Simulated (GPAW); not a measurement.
**ZnCdS2 (P3m1): changed settings of a GW run in GPAW**

Aim: change inputs of a GW run on ZnCdS2 (P3m1) and see what moves.

Calculated with GPAW 26.7.0; LDA and many-body steps on it, plane waves.

Most raw output is cut from this account.

### Step 1. Starting point

It takes space group P3m1 (No. 156, trigonal). The conventional cell has a = 4.011 Å, b = 4.011 Å, c = 6.631 Å, α = 90.00°, β = 90.00°, γ = 120.00°. Zn has 4 S at 2.35 to 2.42 Å nearest. Cd has 4 S at 2.52 to 2.56 Å nearest. S has 3 Zn at 2.42 Å and 1 Cd at 2.56 Å nearest. S has 1 Zn at 2.35 Å and 3 Cd at 2.52 Å nearest. Farther neighbours and most contacts between anions are not listed.

Coordinates:

```cif
data_structure
_symmetry_space_group_name_H-M 'P 1'
_symmetry_Int_Tables_number 1
_cell_length_a 4.0108
_cell_length_b 4.0108
_cell_length_c 6.6306
_cell_angle_alpha 90.000
_cell_angle_beta 90.000
_cell_angle_gamma 120.000
_cell_volume 92.37
loop_
_atom_site_label
_atom_site_type_symbol
_atom_site_fract_x
_atom_site_fract_y
_atom_site_fract_z
_atom_site_occupancy
Zn1 Zn 0.00000 0.00000 0.99976 1
Cd2 Cd 0.33333 0.66667 0.50562 1
S3 S 0.33333 0.66667 0.89201 1
S4 S 0.00000 0.00000 0.35460 1
```

The cell and positions are those that the Materials Project relaxed with its own functionals (PBE, PBE+U or r2SCAN), kept fixed.

### Step 2. Base

This step: GPAW 26.7.0; G0W0 on LDA, plane waves, PAW.

Now the one-shot GW correction: screening in the RPA, then the self-energy of the levels asked for.

run.py reads:

```python
import json
import numpy as np
from gpaw.mpi import world
from gpaw.response.g0w0 import G0W0

gw = G0W0('full.gpw',
    filename='gw',
    kpts=[0],
    bands=(16, 20),
    ecut=30,
    nbands=34,
    integrate_gamma='WS',
    ppa=True)
gw.calculate()
res = {mode: {k: v for k, v in r.items() if k != 'sigma_eskwn'}
       for mode, r in gw.all_results.items()}

if world.rank == 0:
    with open('result.json', 'w') as f:
        json.dump(res, f, default=lambda x: x.tolist())
```

Started as:

```sh
$ mpirun -n 4 gpaw python run.py
```

It took 8 s on 4 MPI ranks of Arm Neoverse V1, shared host; peak memory 1.4 GiB.

Numbers from this step:

* G0W0 gap on the points computed: 2.302 eV
* least direct G0W0 gap on the computed points: 2.302 eV
* Z at the valence top: 0.7856
* Z at the conduction bottom: 0.8132
* starting gap on the mesh: 1.034 eV
* k of the valence top: 0, 0, 0
* k of the conduction bottom: 0, 0, 0

The gap on the mesh goes from 1.03 eV to 2.30 eV, a correction of +1.27 eV.

### Step 3. Treatment of q = 0

Edit run.py of step 2 so:

```diff
@@ -9,5 +9,5 @@
     bands=(16, 20),
-    ecut=30,
-    nbands=34,
-    integrate_gamma='WS',
+    ecut=40,
+    nbands=53,
+    integrate_gamma='1BZ',
     ppa=True)
```

Started as:

```sh
$ mpirun -n 4 gpaw python run.py
```

It took 2.2 min on 4 MPI ranks; peak memory 1.5 GiB; 8.9 min of CPU time.

This step gave:

* G0W0 gap on the points computed: 2.115 eV
* least direct G0W0 gap on the computed points: 2.115 eV
* Z at the valence top: 0.7795
* Z at the conduction bottom: 0.8057
* starting gap on the mesh: 1.034 eV
* k of the valence top: 0, 0, 0
* k of the conduction bottom: 0, 0, 0

Against G0W0 in GPAW (3×3×2 mesh, 34 bands, screening to 30 eV, Godby-Needs plasmon pole), the gap moves by −0.187 eV.

### Step 4. Bands and relbands together

Edit run.py of step 3 so:

```diff
@@ -11,4 +11,5 @@
     nbands=53,
-    integrate_gamma='1BZ',
-    ppa=True)
+    integrate_gamma='WS',
+    ppa=True,
+    relbands=(-1, 1))
 gw.calculate()
```

Started as:

```sh
$ mpirun -n 4 gpaw python run.py
```

It took 12 s on 4 MPI ranks; peak memory 0.6 GiB.

The run stopped with an error after 12 s.

The program's words: ValueError: Use bands or relbands!

The fault put into this input: bands and relbands together.

### Step 5. The runs together

Times are wall times on 4 MPI ranks of Arm Neoverse V1, shared host, good to a factor of about two.

```tsv
run	mesh	bands	screening cutoff (eV)	DFT gap (eV)	gap on the mesh (eV)	direct (eV)	time
base	3×3×2	34	30	1.034	2.302	2.302	8 s
treatment of q = 0	3×3×2	53	40	1.034	2.115	2.115	2.2 min
```

### Step 6. What came out

```yaml
base: 2.302 eV
treatment_of_q_0: 2.115 eV
known_limits: not at the basis limit; no spin-orbit coupling; coarse k mesh
```

In words: Treatment of q = 0: −0.187 eV against base (keys changed: ecut_chi, nbands and integrate_gamma; the shift is their joint effect). Bands and cutoff are finite, so the gap is not at the basis limit. The miss can reach some tenths of an eV and take either sign; the mesh is an error of its own. These stock PAW sets were not made for GW. In the G0W0 runs levels were corrected at 1 k point alone, so a gap called «on the mesh» is the least over those, and an edge elsewhere would be missed. The 3×3×2 mesh is coarse for this cell, which bears on the long-range parts of exchange and screening. The many-body steps are scalar-relativistic: spin-orbit coupling is not in them.

[Paths, hosts, dates, memory and timing lines, banners, echoed tables and standing remarks are left out of the program output.]

[Logs are printed without paths, hosts, clocks, repeated set-up lines and the standing remarks that a program may print on its own settings, such as how far it seeks lower states.]

[Runs of the session that timed out or met a known fault of the program may be left out.]

[Hosts, paths, dates, database ids (printed as entryN), source tags and the programs' standing remarks are cut or masked in the printed files.]
